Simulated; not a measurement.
# How little is enough? Convergence of the optics of ZnBr2 (model structure)

Which mesh, basis and number of bands does the spectrum of ZnBr2 (model structure) need?

Program: an electronic-structure code. Level of theory: DFT, PBE, plane-wave PAW, default files, scalar-relativistic, independent-particle optical response without local fields. Results are calculated unless marked as measured.

## Step 1: Starting point

The cell holds 3 atoms: 2 Br and 1 Zn. Its edges and angles: a = 4.068 Å, b = 4.068 Å, c = 29.665 Å, α = 90.0°, β = 90.0°, γ = 90.0°. All Cl replaced by Br in a single layer of ZnCl2. Vacuum lies along c. The height across the vacuum is the one that the program set for its solve, not the one typed.

## Step 2: Relaxation

The structure was built or cut out here, so it is relaxed before any spectrum is computed.

Input file input.yaml:

```yaml
crystal:
  lattice:
    - [4.06773006, 0.0, 0.0]
    - [0.0, 4.06773006, 0.0]
    - [0.0, 0.0, 18.6675]
  atoms:
    - { symbol: Br, position: [0.5, 0.0, 0.57854864] }
    - { symbol: Br, position: [0.0, 0.5, 0.42145136] }
    - { symbol: Zn, position: [0.0, 0.0, 0.5] }
  periodic: [true, true, false]
kpoints:
  mp_grid: { grid: [6, 6, 1] }
scf:
  occupations: { method: fermi_dirac, width: 0.05 }
hamiltonian:
  xc: pbe
  pseudopotentials: { kind: paw }
output:
  forces: true
  stress: true
relax:
  f_tol: 0.02
  max_steps: 50
  cell: {}
```

Launch:

```bash
> dft run input.yaml --threads 4 --pin off --max-ram 8192MiB --backend cpu --events-out ev --progress --plain --runs-dir out
```

Numbers of over 12 decimals in the logs are rounded to 6 here.

Output:

```text
[...]
--- Relaxed structure (5 steps of the walk, 5 accepted, 1 SCFs on fresh bases) ---
  F+E_penalty+E_count = -8888.09422023 eV   max|allowed force component| = 2.938e-4 eV/Å   (the final SCF, on the basis selected at the relaxed cell)
  cell:  # Å, volume = 454.0044 Å³
    - [3.912066, 0, 0]
    - [0, 3.912066, 0.0]
    - [0, 0.0, 29.665227]
  atoms:
    - { symbol: Br, position: [0.5, 0, 0.364574] }
    - { symbol: Br, position: [0, 0.5, 0.264698] }
    - { symbol: Zn, position: [0, 0, 0.314636] }
[key lines of the parts left out:]
SCF converged after 7 iterations
Free energy (F): -8888.094220 eV
Fermi energy:    -5.236292 eV
P = ½ c Tr σ = -0.0005 N/m
```

Run time: 11 s. Hardware: 4 threads of Arm Neoverse V1, shared host; peak memory 0.64 GiB; 43 s of CPU time.

The relaxation ends with a largest force component of 2.9e-4 eV/Å.

## Step 3: Ground state and bands

First the ground state: is it a metal or has it a gap?

Input file input.yaml:

```yaml
crystal:
  lattice:
    - [3.9120663289, 0.0, 0.0]
    - [0.0, 3.9120663289, 0.0]
    - [0.0, 0.0, 17.96]
  atoms:
    - { symbol: Br, position: [0.5, 0.0, 0.5824850981] }
    - { symbol: Br, position: [0.0, 0.5, 0.4175149019] }
    - { symbol: Zn, position: [0.0, 0.0, 0.5] }
kpoints:
  mp_grid: { grid: [6, 6, 1] }
  band_path:
    path: [[0.5, 0.5, 0.0], [0.0, 0.0, 0.0], [0.0, 0.5, 0.0], [0.5, 0.5, 0.0]]
    npoints: 16
scf:
  occupations: { method: fermi_dirac, width: 0.05 }
  n_extra_bands: 7
hamiltonian:
  xc: pbe
  pseudopotentials: { kind: paw }
output:
  forces: true
  stress: true
  populations: true
  write_bands: true
```

Output:

```text
[...]
Crystal: 3 atoms, lattice volume = 274.865 Å³
Basis set: ecut = 420 eV, 5437 PW (Γ), exchange–correlation on 54×54×250 points (8 copies of the dense FFT grid, shifted against one another)
Bands: 20, of which v1, the nominal top of the filled ones, is band 13 counted from 1 (12 counted from 0)
[...]
k-points: 10 of 36
[...]
SCF 1 converged in 6 iterations: F = -8888.094215 eV  dr2 = 8.22e-8
[...]
SCF converged after 6 iterations
Free energy (F): -8888.094215 eV
[...]
Fermi energy:    -2.336044 eV
[...]
```

Wall time 4.3 s (4 threads); peak memory 0.52 GiB.

There is a gap, 3.39 eV on the path, so no carriers' term is needed.

## Step 4: Spectrum

The spectrum is a sum over vertical transitions between filled and empty bands at the fixed density, so many empty bands are needed.

input.yaml, the sections that differ from step 3:

```yaml
kpoints:
  mp_grid: { grid: [6, 6, 1] }
scf:
  occupations: { method: fixed }
output:
  optics:
    e_range: [0, 15]
    de: 0.05
    sigma: 0.15
    nscf_kmesh: { grid: [14, 14, 1] }
    bands: { spectra_wanted_up_to: 15 }
# crystal, hamiltonian: as in step 3
```

Output:

```text
[...]
Crystal: 3 atoms, lattice volume = 274.865 Å³
Basis set: ecut = 420 eV, 5437 PW (Γ)
Bands: 17, of which v1, the nominal top of the filled ones, is band 13 counted from 1 (12 counted from 0)
[...]
k-points: 10 of 36
[...]
SCF 1 converged in 9 iterations: F = -8888.094474 eV  dr2 = 1.35e-12
[...]
SCF converged after 9 iterations
Free energy (F): -8888.094474 eV
[...]
Fermi energy:    -4.081430 eV
[...]
(head of the table of spectra)
# eps_inf(xx yy zz) = 1.982237 1.982237 1.935081
# eps_inf_bands = all
# eps_inf_summed_bands(xx yy zz) = 1.963258 1.963258 1.916332
# eps_inf_completed(xx yy zz) = 1.982237 1.982237 1.935081
# k_sum = mesh_cells
# eps2_relative_error = 0.0005
# eps_inf_relative_error = 0.0040
# f_sum_n_eff(xx yy zz) = 15.680298 15.680298 15.746863 of n_electrons = 26.000000
# f_sum_n_eff_momentum_only(xx yy zz) = 15.059803 15.059803 15.067863
# n_bands = 61
# n_bands_set_by = photon_energy
# valid_up_to_ev = 20.650473
# evaluated_top_ev = 36.950000
# all_electron_strengths = true
# band_completion = completed
# lanczos_steps = 8
# wanted_up_to_ev = 15.000000
# change_inside_cells = 0.0003 (estimated)
```

The job ended after 39 s (4 threads; peak memory 1.1 GiB; 2.5 min of CPU time).

The absorbance of the free sheet, E ∥ x or y has structure finer than the step of the table below, so its rows give means over 0.5 eV, whole bins alone (the curve runs from 0 to 15 eV). Peaks (eV: height): 5.15: 10.4, 7.45: 11.3, 8.50: 12.6, 9.60: 17.2, 12.25: 8.19.

Absorbance of the free sheet, E ∥ x or y against photon energy; means over each step:

```
photon energy (eV)  absorbance of the free sheet, E ∥ x or y (%)
               2.5                                             0
               3.0                                       0.00467
               3.5                                         0.831
               4.0                                          1.52
               4.5                                          1.46
               5.0                                          6.97
               5.5                                          5.68
               6.0                                          3.97
               6.5                                          6.46
               7.0                                          7.97
               7.5                                          10.5
               8.0                                          8.42
               8.5                                          11.3
               9.0                                          9.57
               9.5                                          15.0
              10.0                                          12.3
              10.5                                          9.75
              11.0                                          6.32
              11.5                                          6.02
              12.0                                          7.66
              12.5                                          6.29
              13.0                                          4.84
              13.5                                          4.70
              14.0                                          3.71
              14.5                                          3.90
```

## Step 5: K-mesh of the sum at mesh points

A plain sum over mesh points converges slowly, because sharp features of the joint density of states are sampled at few places.

input.yaml: that of step 4 with these lines changed.

```diff
@@ -21,3 +21,4 @@
     sigma: 0.15
-    nscf_kmesh: { grid: [14, 14, 1] }
+    nscf_kmesh: { grid: [6, 6, 1] }
+    kdotp_interpolation: "off"
     bands: { spectra_wanted_up_to: 15 }
```

The other runs of the series differ from it in this setting alone.

```
k-mesh of the sum at mesh points  static polarisability along x (Å)  against the last (%)  curve against the last (%)   time  memory (GiB)
                           6×6×1                              1.421                 +1.20                        27.1  8.2 s          0.63
                           8×8×1                              1.406                 +0.18                        14.9   11 s          0.66
                         10×10×1                              1.404                 +0.03                        11.4   15 s          0.69
                         14×14×1                              1.404                 +0.00                         7.0   25 s          0.81
                         18×18×1                              1.404                 +0.00                         3.7   38 s             1
                         25×25×1                              1.404                 +0.00                         0.0   60 s           1.5
```

The curve's departure is the area between Im ε of a run and of the last, over the area under the last, as far as both reach. Times are for 4 threads of Arm Neoverse V1, shared host.

The absorbance of the free sheet has structure finer than the step of the table below, so its rows give means over 0.5 eV, whole bins alone (the curve runs from 0 to 15 eV). Peaks (eV: height): 6×6×1 5.05: 14.0, 6.30: 11.4, 7.00: 11.2, 7.50: 12.7, 8.30: 14.4, 9.60: 17.5, 10.75: 11.7; 14×14×1 5.35: 9.60, 7.50: 11.9, 8.55: 12.8, 9.60: 17.4, 12.20: 7.98; 25×25×1 5.15: 10.4, 7.50: 11.4, 8.50: 12.6, 9.60: 17.3, 12.20: 8.36.

The runs together. Table of absorbance of the free sheet by photon energy; means over each step:

```
photon energy (eV)  6×6×1 (%)  14×14×1 (%)  25×25×1 (%)
               2.5          0            0            0
               3.0     0.0306      0.00641      0.00470
               3.5      0.911        0.838        0.832
               4.0       1.64         1.50         1.52
               4.5       1.45         1.43         1.46
               5.0       9.14         6.65         6.95
               5.5       2.12         5.76         5.62
               6.0       4.42         4.47         4.05
               6.5       6.99         6.23         6.46
               7.0       7.95         7.86         7.97
               7.5       10.1         10.6         10.5
               8.0       8.52         8.40         8.42
               8.5       12.1         11.3         11.3
               9.0       7.87         9.40         9.58
               9.5       15.9         15.2         15.0
              10.0       11.6         11.9         12.3
              10.5       9.98         10.1         9.76
              11.0       7.45         6.00         6.35
              11.5       6.14         6.18         5.99
              12.0       6.39         7.69         7.68
              12.5       6.66         6.26         6.29
              13.0       4.22         4.79         4.83
              13.5       5.02         4.72         4.70
              14.0       4.18         3.68         3.71
              14.5       3.63         3.92         3.90
```

From 8×8×1 on, the result stays within 1 % of the last run, at 19 % of its time. The whole curve is within 5 % from 18×18×1 on.

## Step 6: K-mesh with k·p interpolation

Interpolation inside the mesh's cells should converge on much coarser meshes.

input.yaml: that of step 5 with these lines changed.

```diff
@@ -22,3 +22,2 @@
     nscf_kmesh: { grid: [6, 6, 1] }
-    kdotp_interpolation: "off"
     bands: { spectra_wanted_up_to: 15 }
```

The other runs of the series differ from it in this setting alone.

```
k-mesh with k·p interpolation  static polarisability along x (Å)  against the last (%)  main peak (eV)  curve against the last (%)  time  memory (GiB)
                        6×6×1                              1.404                 +0.03            9.58                         0.1  14 s          0.88
                        8×8×1                              1.404                 +0.01            9.58                         0.1  20 s          0.91
                      10×10×1                              1.404                 -0.00            9.58                         0.1  25 s          0.95
                      14×14×1                              1.404                 +0.00            9.58                         0.1  39 s           1.1
                      20×20×1                              1.404                 +0.00            9.58                         0.0  63 s           1.4
```

Times are for 4 threads of Arm Neoverse V1, shared host.

The absorbance of the free sheet has structure finer than the step of the table below, so its rows give means over 0.5 eV, whole bins alone (the curve runs from 0 to 15 eV). Peaks (eV: height): 6×6×1 5.15: 10.4, 7.45: 11.3, 8.50: 12.6, 9.60: 17.2, 12.25: 8.18; 10×10×1 5.15: 10.4, 7.45: 11.3, 8.50: 12.6, 9.60: 17.2, 12.25: 8.18; 20×20×1 5.15: 10.4, 7.45: 11.3, 8.50: 12.6, 9.60: 17.2, 12.25: 8.18.

The runs together. Table of absorbance of the free sheet by photon energy; means over each step:

```
photon energy (eV)  6×6×1 (%)  10×10×1 (%)  20×20×1 (%)
               2.5          0            0            0
               3.0    0.00466      0.00464      0.00463
               3.5      0.831        0.831        0.831
               4.0       1.52         1.52         1.52
               4.5       1.46         1.46         1.46
               5.0       6.96         6.96         6.96
               5.5       5.68         5.68         5.68
               6.0       3.97         3.97         3.97
               6.5       6.46         6.46         6.46
               7.0       7.97         7.97         7.97
               7.5       10.5         10.5         10.5
               8.0       8.43         8.43         8.43
               8.5       11.3         11.3         11.3
               9.0       9.57         9.57         9.57
               9.5       15.0         15.0         15.0
              10.0       12.3         12.3         12.3
              10.5       9.75         9.75         9.75
              11.0       6.32         6.33         6.32
              11.5       6.02         6.02         6.02
              12.0       7.66         7.66         7.66
              12.5       6.29         6.29         6.29
              13.0       4.83         4.84         4.84
              13.5       4.70         4.70         4.70
              14.0       3.71         3.71         3.71
              14.5       3.90         3.90         3.90
```

Even the cheapest run, 6×6×1, lies within 1 % of the last. The whole curve is within 5 % from 6×6×1 on.

## Step 7: Number of bands

Each empty band adds transitions at higher energy and a little to the static response.

input.yaml: that of step 6 with these lines changed.

```diff
@@ -21,3 +21,3 @@
     sigma: 0.15
-    nscf_kmesh: { grid: [6, 6, 1] }
-    bands: { spectra_wanted_up_to: 15 }
+    nscf_kmesh: { grid: [14, 14, 1] }
+    bands: { spectra_wanted_up_to: 6 }
```

The other runs of the series differ from it in this setting alone.

```
number of bands  polarisability from the summed bands alone (angstrom)  against the last (%)  main peak (eV)     time  memory (GiB)
       23 bands                                                  1.194                -14.52            5.14     22 s          0.75
       37 bands                                                  1.338                 -4.24            9.58     30 s          0.86
       61 bands                                                  1.377                 -1.46            9.58     39 s           1.1
      125 bands                                                  1.391                 -0.41            9.58     88 s           1.4
      231 bands                                                  1.397                 +0.00            9.58  3.6 min           2.4
```

Times are for 4 threads of Arm Neoverse V1, shared host.

The runs together. Absorbance of the free sheet, 23 bands = 61 bands = 231 bands against photon energy; read off at these points:

photon energy (eV), absorbance of the free sheet, 23 bands = 61 bands = 231 bands (%) and a bar:
```
     3.00        0.0 
     3.20        0.0 
     3.40        0.5 #
     3.60        1.3 ####
     3.80        1.4 ####
     4.00        1.5 ####
     4.20        1.6 #####
     4.40        1.1 ###
     4.60        1.5 ####
     4.80        2.8 ########
     5.00        7.6 ######################
     5.15       10.4 ##############################
     5.20        9.8 ############################
     5.40        6.2 ##################
     5.60        4.7 #############
     5.80        4.1 ############
     6.00        3.8 ###########
     6.20        4.2 ############
     6.40        6.7 ###################
```

From 125 bands on, the result stays within 1 % of the last run, at 40 % of its time. With the program's estimate for the higher bands added, the runs give 1.404 to 1.404, so the estimate removes most of this error.

## Step 8: Basis size

The basis has to describe filled and empty states alike.

input.yaml: that of step 7 with these lines changed.

```diff
@@ -16,2 +16,4 @@
   pseudopotentials: { kind: paw }
+basis:
+  ecutwfc: 230.0
 output:
@@ -22,2 +24,2 @@
     nscf_kmesh: { grid: [14, 14, 1] }
-    bands: { spectra_wanted_up_to: 6 }
+    bands: { spectra_wanted_up_to: 15 }
```

The other runs of the series differ from it in this setting alone.

```
basis size  static polarisability along x (Å)  against the last (%)  main peak (eV)  curve against the last (%)  time  memory (GiB)
    230 eV                              1.365                 -2.74            9.67                        10.8  19 s          0.78
    290 eV                              1.396                 -0.57            9.60                         2.7  26 s          0.85
    360 eV                              1.404                 +0.00            9.58                         0.2  35 s          0.96
    420 eV                              1.404                 +0.02            9.58                         0.2  39 s           1.1
    520 eV                              1.404                 -0.00            9.58                         0.2  57 s           1.3
    670 eV                              1.404                 +0.00            9.58                         0.0  87 s           1.6
```

Times are for 4 threads of Arm Neoverse V1, shared host.

From 290 eV on, the result stays within 1 % of the last run, at 30 % of its time. The whole curve is within 5 % from 290 eV on.

## Step 9: K-mesh of the static perturbation run

This series holds local fields and the functional's kernel, unlike the sums above. Perturbation theory needs no empty bands, but the field response converges with the mesh more slowly than the energy.

Input file input.yaml:

```yaml
crystal:
  lattice:
    - [3.9120663289, 0.0, 0.0]
    - [0.0, 3.9120663289, 0.0]
    - [0.0, 0.0, 17.96]
  atoms:
    - { symbol: Br, position: [0.5, 0.0, 0.5824850981] }
    - { symbol: Br, position: [0.0, 0.5, 0.4175149019] }
    - { symbol: Zn, position: [0.0, 0.0, 0.5] }
  periodic: [true, true, false]
kpoints:
  mp_grid: { grid: [4, 4, 1] }
scf:
  occupations: { method: fixed }
hamiltonian:
  xc: pbe
  pseudopotentials: { kind: paw }
dielectric:
  field_mesh: kpoints
```

The other runs of the series differ from it in this setting alone.

```
k-mesh of the static perturbation run  static polarisability along x (Å)  against the last (%)  time  memory (GiB)
                                4×4×1                              1.202                 -3.03  17 s           0.8
                                5×5×1                              1.223                 -1.31  22 s          0.88
                                7×7×1                              1.237                 -0.22  39 s           1.2
                              10×10×1                               1.24                 +0.00  86 s           1.8
```

Times are for 4 threads of Arm Neoverse V1, shared host.

From 7×7×1 on, the result stays within 1 % of the last run, at 45 % of its time.

## Step 10: Results

| Item | Value |
| --- | --- |
| k-mesh of the sum at mesh points | 8×8×1 (1.406 Å, 11 s) |
| k-mesh with k·p interpolation | 6×6×1 (1.404 Å, 14 s) |
| number of bands | 125 bands (1.391 angstrom, 88 s) |
| basis size | 290 eV (1.396 Å, 26 s) |
| k-mesh of the static perturbation run | 7×7×1 (1.237 Å, 39 s) |

**Reading.** Settings that hold the static response within 1 %: number of bands (summed bands alone): 125 bands; k-mesh of the static perturbation run: 7×7×1; basis size: 290 eV; k-mesh of the sum at mesh points: 8×8×1; k-mesh with k·p interpolation: 6×6×1. The static response is most sensitive to the number of bands (summed bands alone), where the cheapest run is off by 14.5 %. For the whole curve within 5 %: k-mesh of the sum at mesh points: 18×18×1; k-mesh with k·p interpolation: 6×6×1; basis size: 290 eV. Converging each setting alone doesn't prove that they hold together. Convergence concerns the numerics only. In the base spectrum excitons and phonon-assisted transitions are missing, and so are local fields; PBE gaps are as a rule too small, which pulls the onset down and the polarisability up. In the base run ε includes the program's bounded estimate of what the bands above those summed add. In the base run the cell is 18.0 Å high, and the in-plane polarisability is (ε − 1) times that height over 4π; a run in another cell uses its own height.

[Logs are printed without paths, hosts, clocks, repeated set-up lines and the standing remarks that a program may print on its own settings, such as how far it seeks lower states.]

[Hosts, paths, dates, database ids (printed as entryN), source tags and the programs' standing remarks are cut or masked in the printed files.]
